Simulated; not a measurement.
# One crystal, many levels of theory: BaSrYSbO6 (F-43m)

Wanted: a ladder of band gaps for BaSrYSbO6 (F-43m), cheapest first.

Program: an electronic-structure code. Level of theory: density functionals, hybrids and G0W0, plane waves, PAW. Results are calculated unless marked as measured.

### Step 1. Set-up

The structure is cubic, space group F-43m (No. 216). Conventional cell: a = 8.465 Å, b = 8.465 Å, c = 8.465 Å, α = 90.00°, β = 90.00°, γ = 90.00°. Nearest to Ba lie 12 O at 2.99 Å. Nearest to Sr lie 12 O at 2.99 Å. Nearest to Y lie 6 O at 2.23 Å. Nearest to Sb lie 6 O at 2.01 Å. Nearest to O lie 1 Sb at 2.01 Å and 1 Y at 2.23 Å and 2 Sr at 2.99 Å and 2 Ba at 2.99 Å. Farther neighbours and most contacts between anions are not listed.

The cell and positions are those that the Materials Project relaxed with its own functionals (PBE, PBE+U or r2SCAN), kept fixed. At the settings of the band run the largest force is still 0.12 eV/Å. Spin-orbit coupling is left out unless a step names it.

### Step 2. LDA on the 6×6×6 mesh

This step: DFT, LDA, plane waves, PAW; PAW set soft_1.

input.yaml

```yaml
crystal:
  lattice:
    - [0.0, 4.23260211, 4.23260211]
    - [4.23260211, 0.0, 4.23260211]
    - [4.23260211, 4.23260211, 0.0]
  atoms:
    - { symbol: Ba, position: [0.25, 0.25, 0.25] }
    - { symbol: Sr, position: [0.75, 0.75, 0.75] }
    - { symbol: "Y", position: [0.5, 0.5, 0.5] }
    - { symbol: Sb, position: [0.0, 0.0, 0.0] }
    - { symbol: O, position: [0.76308336, 0.23691664, 0.23691664] }
    - { symbol: O, position: [0.23691664, 0.76308336, 0.76308336] }
    - { symbol: O, position: [0.76308336, 0.76308336, 0.23691664] }
    - { symbol: O, position: [0.23691664, 0.23691664, 0.76308336] }
    - { symbol: O, position: [0.23691664, 0.76308336, 0.23691664] }
    - { symbol: O, position: [0.76308336, 0.23691664, 0.76308336] }
kpoints:
  mp_grid: { grid: [6, 6, 6] }
  band_path:
    path:
      - [0.0, 0.0, 0.0]
      - [-0.5, -0.5, 0.0]
      - [-0.375, -0.375, 0.25]
      - [-0.375, 0.0, 0.375]
      - [0.0, 0.0, 0.5]
      - [-0.5, -0.25, 0.25]
    npoints: 1
hamiltonian:
  xc: lda
  pseudopotentials: { kind: paw, paw: { folder: soft_1 }, xc_functional: pbe }
scf:
  occupations: { method: fixed }
  n_extra_bands: 7
output:
  eigenvalues: true
  forces: true
  stress: true
```

Command:

```console
$ dft run input.yaml --threads 2 --pin off --max-ram 92160MiB --backend cuda --events-out ev --progress --plain --runs-dir out --devices 1 --max-vram 13GiB
```

Numbers of over 12 decimals in the logs are rounded to 6 here.

The log of the run:

```text
scf.n_extra_bands = 7 over 41 filled bands (N_el = 82.0): the run solves 48 bands
GPUs: using 1 of 1 available (devices: 1).
Engine: dft, x86_64-unknown-linux-gnu
Pseudopotentials: kind: paw
Pseudopotential: Ba, paw, valence charge 10, recommended cutoff 420 eV (normal), soft_1/Ba.paw
Pseudopotential: Sr, paw, valence charge 10, recommended cutoff 420 eV (normal), soft_1/Sr.paw
Pseudopotential: Y, paw, valence charge 11, recommended cutoff 420 eV (normal), soft_1/Y.paw
Pseudopotential: Sb, paw, valence charge 15, recommended cutoff 420 eV (normal), soft_1/Sb.paw
Pseudopotential: O, paw, valence charge 6, recommended cutoff 420 eV (normal), soft_1/O.paw
Functional definition: SPW92
  exchange = slater_x
  correlation = pw_c
device memory: the entry about to start is reckoned to put 3.2 GiB on a device that reports 50.2 GiB free (of which the cap on the GPU budget leaves the run 13.0 GiB)
GPU FFT provider: cuFFT
GPU libraries: cuBLAS 13.8.2, cuFFT 12.4.0, cuSOLVER 12.3.4
Crystal: 10 atoms, lattice volume = 151.653 Å³
Basis set: ecut = 420 eV, 2975 PW (Γ)
Bands: 48, of which v1, the nominal top of the filled ones, is band 41 counted from 1 (40 counted from 0)
Symmetry: 24 space group operations
Space group: F-43m (ITA 216), of the structure as read, at distance tolerance 5.3e-5 Å
k-points: 16 of 216 (time reversal used)
Non-local potential: Ba, projectors of the file, l = 0: 3, l = 1: 2, l = 2: 2, l = 3: 2
Non-local potential: Sr, projectors of the file, l = 0: 3, l = 1: 2, l = 2: 2
Non-local potential: Y, projectors of the file, l = 0: 3, l = 1: 2, l = 2: 2, l = 3: 1
Non-local potential: Sb, projectors of the file, l = 0: 2, l = 1: 2, l = 2: 2, l = 3: 1
Non-local potential: O, projectors of the file, l = 0: 2, l = 1: 2, l = 2: 1
PAW form: soft (Blöchl's): semilocal exchange-correlation on the pseudo side does not see the compensation charge
PAW frozen core: Ba, regenerated for the run's functional, and the local potential with it (the file was generated under x = pbe(κ = 0.804, μ = 0.219515), c = pbe(β = 0.066725))
PAW frozen core: Sr, regenerated for the run's functional, and the local potential with it (the file was generated under x = pbe(κ = 0.804, μ = 0.219515), c = pbe(β = 0.066725))
PAW frozen core: Y, regenerated for the run's functional, and the local potential with it (the file was generated under x = pbe(κ = 0.804, μ = 0.219515), c = pbe(β = 0.066725))
PAW frozen core: Sb, regenerated for the run's functional, and the local potential with it (the file was generated under x = pbe(κ = 0.804, μ = 0.219515), c = pbe(β = 0.066725))
PAW frozen core: O, regenerated for the run's functional, and the local potential with it (the file was generated under x = pbe(κ = 0.804, μ = 0.219515), c = pbe(β = 0.066725))
PAW one-centre angular grid: Ba, 194 points (default); XC on 64 Gauss nodes
PAW one-centre angular grid: Sr, 110 points (default); XC on 64 Gauss nodes
PAW one-centre angular grid: Y, 590 points (default); XC on 64 Gauss nodes
PAW one-centre angular grid: Sb, 590 points (default); XC on 64 Gauss nodes
PAW one-centre angular grid: O, 110 points (default); XC on 64 Gauss nodes
Initial density: superposition of atomic densities (chi_scale 0.1, normalization cell, long waves kept (reshape's long-wave potential 0.01 eV rms))
Initial wavefunctions: pseudopotential atomic-orbital guess
GPU buffer pool allocated for 91125 grid points (all kernels)
GPU transforms: local potential and band sums: pruned to the plane-wave sphere, on 45×45×45
Functional: x = slater, c = lda
SCF iter   1: F=—  HF=-22652.845462 eV  |F-HF|=—  |Δ(HF+E_count)|=         —  Δρ=6.60e-2  dr2=1.23e1  ethr=3.10e-3  ⟨swp⟩=6.4  Hψ=2971  notcnv=0  defer=57
preconditioner: auto → Resta (q_TF=auto, 2.463 Å⁻¹)  ε∞=3.8  [insulator: Δε(μ)=3.205 eV  Ē_g=15.775 eV  n_scr=50 (ndim 8)  ℏωp=26.3 eV  f_vac=0.000  ε∞_Penn≈3.8]
SCF iter   2: F=—  HF=-22649.922200 eV  |F-HF|=—  |Δ(HF+E_count)|=    2.92e0  Δρ=2.90e-2  dr2=2.00e0  ethr=3.10e-3  ⟨swp⟩=4.5  Hψ=1599  notcnv=0  defer=59
SCF iter   3: F=—  HF=-22649.471668 eV  |F-HF|=—  |Δ(HF+E_count)|=   4.51e-1  Δρ=1.65e-2  dr2=3.54e-1  ethr=2.44e-3  ⟨swp⟩=3.1  Hψ=1349  notcnv=0  defer=62
SCF iter   4: F=—  HF=-22649.385267 eV  |F-HF|=—  |Δ(HF+E_count)|=   8.64e-2  Δρ=4.55e-3  dr2=3.22e-2  ethr=4.31e-4  ⟨swp⟩=3.2  Hψ=1248  notcnv=0  defer=71
SCF iter   5: F=—  HF=-22649.378961 eV  |F-HF|=—  |Δ(HF+E_count)|=   6.31e-3  Δρ=7.83e-4  dr2=1.28e-3  ethr=3.93e-5  ⟨swp⟩=4.1  Hψ=1301  notcnv=0  defer=76
SCF iter   6: F=—  HF=-22649.378779 eV  |F-HF|=—  |Δ(HF+E_count)|=   1.83e-4  Δρ=1.63e-4  dr2=4.83e-5  ethr=1.56e-6  ⟨swp⟩=3.3  Hψ=1441  notcnv=0  defer=77
SCF iter   7: F=—  HF=-22649.378811 eV  |F-HF|=—  |Δ(HF+E_count)|=   3.22e-5  Δρ=3.00e-5  dr2=3.05e-6  ethr=5.89e-8  ⟨swp⟩=2.9  Hψ=1575  notcnv=0  defer=77
SCF iter   8: F=—  HF=-22649.378810 eV  |F-HF|=—  |Δ(HF+E_count)|=   1.24e-6  Δρ=8.33e-6  dr2=2.49e-7  ethr=3.72e-9  ⟨swp⟩=2.0  Hψ=1332  notcnv=0  defer=77
SCF iter   9: F=-22649.378809 eV  HF=-22649.378809 eV  |F-HF|=4.08e-9  |Δ(HF+E_count)|=   9.60e-8  Δρ=1.91e-6  dr2=7.10e-9  ethr=1.22e-10  ⟨swp⟩=17.6  Hψ=5143  notcnv=0
SCF 1 converged in 9 iterations: F = -22649.378809 eV  dr2 = 7.10e-9
[...]
device memory: the entry about to start is reckoned to put 2.3 GiB on a device that reports 46.6 GiB free (of which the cap on the GPU budget leaves the run 13.0 GiB)
NSCF: frozen V_eff on 6 k-points
SCF converged after 9 iterations
Free energy (F): -22649.378809 eV
Harris-Foulkes:  -22649.378809 eV  (|F-HF|=4.08e-9)
Internal energy: -22649.378809 eV  (E = F + TS)
E sigma→0 (E₀):  -22649.378809 eV
Fermi energy:    8.434356 eV
--- Per-component energies (eV) ---
  E_band       = -325.236741
  E_kinetic    = 1879.032207
  E_local      = -5209.125997  (includes V_loc(G=0)·N_el)
  E_nonlocal   = 1086.268692
  E_hartree    = 1903.899086
  E_xc         = -1069.949213
  E_vxc        = -1126.581361  (∫ρ·V_xc dr)
  E_paw        = -15644.503612  (= ΣΔE_a)
  E_vpaw       = -762.631364  (= ΣTr[D̂ρ^β])
  E_aug_tail   = 0.004832  (compensation charges beyond the density's cutoff)
  E_ewald      = -5597.051384
  E_core_change = 2.046580  (= ΣΔE_core)
  E_smearing   = -0.000000  (= −TS)
  E_closure    = 0.000000  (closes the sum)
  Σ components = -22649.378809   (vs F -22649.378809, Δ=0.00e0)
--- Forces (eV/Å), atoms counted from 1 ---
  atom   1  Ba    -0.00000000     0.00000000     0.00000000
  atom   2  Sr     0.00000000    -0.00000000     0.00000000
  atom   3  Y      0.00000000    -0.00000000    -0.00000000
  atom   4  Sb     0.00000000    -0.00000000     0.00000000
  atom   5  O     -0.04402205     0.00000000     0.00000000
  atom   6  O      0.04402205    -0.00000000     0.00000000
  atom   7  O      0.00000000    -0.00000000     0.04402205
  atom   8  O     -0.00000000     0.00000000    -0.04402205
  atom   9  O     -0.00000000    -0.04402205     0.00000000
  atom  10  O      0.00000000     0.04402205    -0.00000000
  max |Σ_I F_I| component: 1.85e-17 eV/Å
--- Stress (GPa, compression-positive) ---
       -9.402296      -0.000000      -0.000000
       -0.000000      -9.402296       0.000000
       -0.000000       0.000000      -9.402296
  P = ⅓ Tr σ = -9.4023 GPa (-94.023 kbar)
--- Band table (eV; the first three rows and the last of 16) ---
  k-point 0: bands = [... 37 lower, 7.7683, 8.4344, 8.4344, 8.4344, 11.8379, 13.1533, 13.1533, 13.6674, ... 3 higher]
  k-point 1: bands = [... 37 lower, 7.7613, 8.2902, 8.2902, 8.3676, 12.2526, 13.4057, 13.4057, 13.6918, ... 3 higher]
  k-point 2: bands = [... 37 lower, 7.6980, 8.0466, 8.0466, 8.1983, 13.0502, 13.8060, 13.8060, 13.8886, ... 3 higher]
  k-point 15: bands = [... 37 lower, 7.3081, 7.3627, 7.7186, 8.2164, 12.6091, 14.5221, 14.7144, 14.7928, ... 3 higher]
```

Wall time 5.8 s (1 × NVIDIA H100 80GB HBM3 (shared by 6 runs) with 2 threads of AMD EPYC 7R13 (Zen 3), shared host); peak memory 0.95 GiB; 7.7 s of CPU time.

This step gave:

```yaml
pressure: -9.402 GPa
gap: 3.404 eV
valence_top_at: Γ
conduction_bottom_at: Γ
least_direct_gap: 3.404 eV
```

The gap is direct, at Γ. The pressure of -9 GPa says that this functional would shrink the cell; it is kept.

### Step 3. PBEsol on the 6×6×6 mesh

This step: DFT, PBEsol, plane waves, PAW; PAW set soft_1.

Changes to input.yaml since step 2:

```diff
@@ -28,3 +28,3 @@
 hamiltonian:
-  xc: lda
+  xc: pbesol
   pseudopotentials: { kind: paw, paw: { folder: soft_1 }, xc_functional: pbe }
```

The log of the run:

```text
[...]
GPUs: using 1 of 1 available (devices: 1).
[...]
GPU FFT provider: cuFFT
GPU libraries: cuBLAS 13.8.2, cuFFT 12.4.0, cuSOLVER 12.3.4
Crystal: 10 atoms, lattice volume = 151.653 Å³
Basis set: ecut = 420 eV, 2975 PW (Γ), exchange–correlation on 90×90×90 points (8 copies of the dense FFT grid, shifted against one another)
Bands: 48, of which v1, the nominal top of the filled ones, is band 41 counted from 1 (40 counted from 0)
Symmetry: 24 space group operations
[...]
k-points: 16 of 216 (time reversal used)
[...]
GPU buffer pool allocated for 91125 grid points (all kernels)
[...]
SCF iter   1: F=—  HF=-22938.494327 eV  |F-HF|=—  |Δ(HF+E_count)|=         —  Δρ=6.64e-2  dr2=1.22e1  ethr=3.10e-3  ⟨swp⟩=6.4  Hψ=2979  notcnv=0  defer=60
[...]
atom   5  O      0.04647454     0.00000000     0.00000000
  atom   6  O     -0.04647454    -0.00000000     0.00000000
  atom   7  O      0.00000000    -0.00000000    -0.04647454
  atom   8  O     -0.00000000     0.00000000     0.04647454
  atom   9  O     -0.00000000     0.04647454     0.00000000
  atom  10  O      0.00000000    -0.04647454    -0.00000000
  max |Σ_I F_I| component: 2.66e-17 eV/Å
--- Stress (GPa, compression-positive) ---
       -5.559024       0.000000      -0.000000
       -0.000000      -5.559024       0.000000
       -0.000000       0.000000      -5.559024
  P = ⅓ Tr σ = -5.5590 GPa (-55.590 kbar)
--- Band table (eV; the first three rows and the last of 16) ---
  k-point 0: bands = [... 37 lower, 8.0109, 8.6732, 8.6732, 8.6732, 12.1302, 13.4273, 13.4273, 13.9359, ... 3 higher]
  k-point 1: bands = [... 37 lower, 8.0043, 8.5295, 8.5295, 8.6065, 12.5485, 13.6784, 13.6784, 13.9603, ... 3 higher]
  k-point 2: bands = [... 37 lower, 7.9417, 8.2868, 8.2868, 8.4376, 13.3582, 14.0747, 14.0747, 14.1568, ... 3 higher]
  k-point 15: bands = [... 37 lower, 7.5531, 7.6076, 7.9596, 8.4562, 12.9207, 14.7972, 14.9868, 15.0623, ... 3 higher]
[key lines of the parts left out:]
SCF converged after 9 iterations
Free energy (F): -22935.241877 eV
Fermi energy:    8.673212 eV
```

It took 7.7 s on 1 × NVIDIA H100 80GB HBM3 (shared by 6 runs) with 2 threads; peak memory 0.97 GiB; 8 s of CPU time.

This step gave:

```yaml
pressure: -5.559 GPa
gap: 3.457 eV
valence_top_at: Γ
conduction_bottom_at: Γ
least_direct_gap: 3.457 eV
```

The gap stands +0.05 eV against LDA.

### Step 4. PBE on the 6×6×6 mesh

This step: DFT, PBE, plane waves, PAW; PAW set soft_1.

Changes to input.yaml since step 3:

```diff
@@ -20,14 +20,10 @@
     path:
-      - [0.0, 0.0, 0.0]
-      - [-0.5, -0.5, 0.0]
-      - [-0.375, -0.375, 0.25]
-      - [-0.375, 0.0, 0.375]
-      - [0.0, 0.0, 0.5]
-      - [-0.5, -0.25, 0.25]
-    npoints: 1
+      - [[0.0, 0.0, 0.0], [-0.5, -0.5, 0.0], [-0.375, -0.375, 0.25]]
+      - [[-0.375, 0.0, 0.375], [0.0, 0.0, 0.0], [0.0, 0.0, 0.5], [-0.5, -0.25, 0.25], [-0.5, -0.5, 0.0]]
+    npoints: 10
 hamiltonian:
-  xc: pbesol
-  pseudopotentials: { kind: paw, paw: { folder: soft_1 }, xc_functional: pbe }
+  xc: pbe
+  pseudopotentials: { kind: paw, paw: { folder: soft_1 } }
 scf:
-  occupations: { method: fixed }
+  occupations: { method: fermi_dirac, width: 0.02 }
   n_extra_bands: 7
@@ -37 +33,5 @@
   stress: true
+  write_density: true
+  write_potential: true
+  elf: true
+  volumetric_format: npy
```

The log of the run:

```text
[...]
GPUs: using 1 of 1 available (devices: 1).
[...]
GPU FFT provider: cuFFT
GPU libraries: cuBLAS 13.8.2, cuFFT 12.4.0, cuSOLVER 12.3.4
Crystal: 10 atoms, lattice volume = 151.653 Å³
Basis set: ecut = 420 eV, 2975 PW (Γ), exchange–correlation on 90×90×90 points (8 copies of the dense FFT grid, shifted against one another)
[...]
k-point 0: bands = [... 37 lower, 8.1728, 8.8251, 8.8251, 8.8251, 12.3943, 13.6728, 13.6728, 14.1726, ... 3 higher]
  k-point 1: bands = [... 37 lower, 8.1666, 8.6848, 8.6848, 8.7596, 12.8009, 13.9191, 13.9191, 14.1972, ... 3 higher]
  k-point 2: bands = [... 37 lower, 8.1060, 8.4463, 8.4463, 8.5937, 13.5914, 14.3068, 14.3068, 14.3963, ... 3 higher]
  k-point 15: bands = [... 37 lower, 7.7249, 7.7768, 8.1262, 8.6122, 13.1327, 15.0247, 15.2011, 15.2663, ... 3 higher]
[key lines of the parts left out:]
SCF converged after 9 iterations
Free energy (F): -23243.344581 eV
Fermi energy:    10.629930 eV
P = ⅓ Tr σ = -0.9012 GPa (-9.012 kbar)
```

Run time: 13 s. Hardware: 1 × NVIDIA H100 80GB HBM3 (shared by 6 runs) with 2 threads; peak memory 1 GiB.

Numbers from this step:

```
pressure             : -0.9012 GPa
gap                  : 3.569 eV
valence top at       : Γ
conduction bottom at : Γ
least direct gap     : 3.569 eV
```

The gap stands +0.17 eV against LDA.

### Step 5. PBE+SOC on the 6×6×6 mesh

The many-body steps leave out spin-orbit coupling, so its effect is taken from a two-component run, with twice the bands.

This step: DFT, PBE with spin-orbit coupling, plane waves, PAW; PAW set soft_1.

Changes to input.yaml since step 4:

```diff
@@ -20,11 +20,18 @@
     path:
-      - [[0.0, 0.0, 0.0], [-0.5, -0.5, 0.0], [-0.375, -0.375, 0.25]]
-      - [[-0.375, 0.0, 0.375], [0.0, 0.0, 0.0], [0.0, 0.0, 0.5], [-0.5, -0.25, 0.25], [-0.5, -0.5, 0.0]]
-    npoints: 10
+      - [0.0, 0.0, 0.0]
+      - [-0.5, -0.5, 0.0]
+      - [-0.375, -0.375, 0.25]
+      - [-0.375, 0.0, 0.375]
+      - [0.0, 0.0, 0.5]
+      - [-0.5, -0.25, 0.25]
+    npoints: 1
 hamiltonian:
   xc: pbe
-  pseudopotentials: { kind: paw, paw: { folder: soft_1 } }
+  pseudopotentials: { kind: paw_fr, paw: { folder: soft_1 } }
 scf:
-  occupations: { method: fermi_dirac, width: 0.02 }
-  n_extra_bands: 7
+  occupations: { method: fixed }
+  n_extra_bands: 14
+magnetization:
+  noncollinear: true
+  spin_orbit: true
 output:
@@ -33,5 +40 @@
   stress: true
-  write_density: true
-  write_potential: true
-  elf: true
-  volumetric_format: npy
```

The log of the run:

```text
[...]
GPUs: using 1 of 1 available (devices: 1).
[...]
non-collinear run that drives no moment, with spin-orbit: no starting moment large enough to seed its density (crystal.atoms[].spin), no starting occupations that ask for one, no magnetisation constraint and no magnetic field, so the semilocal B_xc is pinned to zero
[...]
k-point 1: bands = [... 78 lower, 8.6886, 8.6894, 8.7564, 8.7564, 12.8015, 12.8015, 13.9048, 13.9085, ... 10 higher]
  k-point 2: bands = [... 78 lower, 8.4569, 8.4586, 8.5901, 8.5901, 13.5917, 13.5917, 14.2819, 14.2886, ... 10 higher]
  k-point 15: bands = [... 78 lower, 8.1237, 8.1237, 8.6082, 8.6089, 13.1340, 13.1352, 15.0098, 15.0273, ... 10 higher]
[key lines of the parts left out:]
SCF converged after 9 iterations
Magnetization: |M| = 0.0000 μB,  M = (+0.0000, +0.0000, +0.0000) μB
Free energy (F): -23251.822910 eV
Fermi energy:    8.827097 eV
P = ⅓ Tr σ = -0.9067 GPa (-9.067 kbar)
```

Wall time 14 s (1 × NVIDIA H100 80GB HBM3 (shared by 6 runs) with 2 threads); peak memory 1.2 GiB; 14 s of CPU time.

Numbers from this step:

* pressure: -0.9067 GPa
* gap: 3.568 eV
* valence top at: Γ
* conduction bottom at: Γ
* least direct gap: 3.568 eV

The gap is that of PBE.

### Step 6. r2SCAN on the 6×6×6 mesh

r2SCAN sits between gradient functionals and hybrids in what it does to gaps, at little more than semilocal cost.

This step: DFT, r2SCAN, plane waves, PAW; PAW set soft_1.

Changes to input.yaml since step 5:

```diff
@@ -28,10 +28,7 @@
 hamiltonian:
-  xc: pbe
-  pseudopotentials: { kind: paw_fr, paw: { folder: soft_1 } }
+  xc: r2scan
+  pseudopotentials: { kind: paw, paw: { folder: soft_1 } }
 scf:
   occupations: { method: fixed }
-  n_extra_bands: 14
-magnetization:
-  noncollinear: true
-  spin_orbit: true
+  n_extra_bands: 7
 output:
```

The log of the run:

```text
[...]
GPUs: using 1 of 1 available (devices: 1).
[...]
GPU FFT provider: cuFFT
GPU libraries: cuBLAS 13.8.2, cuFFT 12.4.0, cuSOLVER 12.3.4
Crystal: 10 atoms, lattice volume = 151.653 Å³
Basis set: ecut = 500 eV, 3839 PW (Γ), exchange–correlation on 180×180×180 points (64 copies of the dense FFT grid, shifted against one another)
[...]
k-point 0: bands = [... 37 lower, 7.8199, 8.4770, 8.4770, 8.4770, 12.7690, 13.8714, 13.8714, 14.4420, ... 3 higher]
  k-point 1: bands = [... 37 lower, 7.8165, 8.3388, 8.3388, 8.4096, 13.1653, 14.1269, 14.1269, 14.4768, ... 3 higher]
  k-point 2: bands = [... 37 lower, 7.7631, 8.1007, 8.1007, 8.2391, 13.9538, 14.5558, 14.5558, 14.6929, ... 3 higher]
  k-point 15: bands = [... 37 lower, 7.3730, 7.4302, 7.7767, 8.2640, 13.4653, 15.3075, 15.4643, 15.5395, ... 3 higher]
[key lines of the parts left out:]
SCF converged after 8 iterations
Free energy (F): -23303.748908 eV
Fermi energy:    8.477000 eV
P = ⅓ Tr σ = -4.7070 GPa (-47.070 kbar)
```

It took 8.7 s on 1 × NVIDIA H100 80GB HBM3 (shared by 6 runs) with 2 threads; peak memory 1.2 GiB.

Numbers from this step:

* pressure: -4.707 GPa
* gap: 4.292 eV
* valence top at: Γ
* conduction bottom at: Γ
* least direct gap: 4.292 eV

The gap stands +0.89 eV against LDA.

(Continued in part 2 of 2.)

[Paths, hosts, dates, memory and timing lines, banners, echoed tables and standing remarks are left out of the program output.]

[Logs are printed without paths, hosts, clocks, repeated set-up lines and the standing remarks that a program may print on its own settings, such as how far it seeks lower states.]

[Runs of the session that timed out or met a known fault of the program may be left out.]

[Cells called generated may have been cut or substituted from an entry of the Crystallography Open Database or the Materials Project.]

[Hosts, paths, dates, database ids (printed as entryN), source tags and the programs' standing remarks are cut or masked in the printed files.]
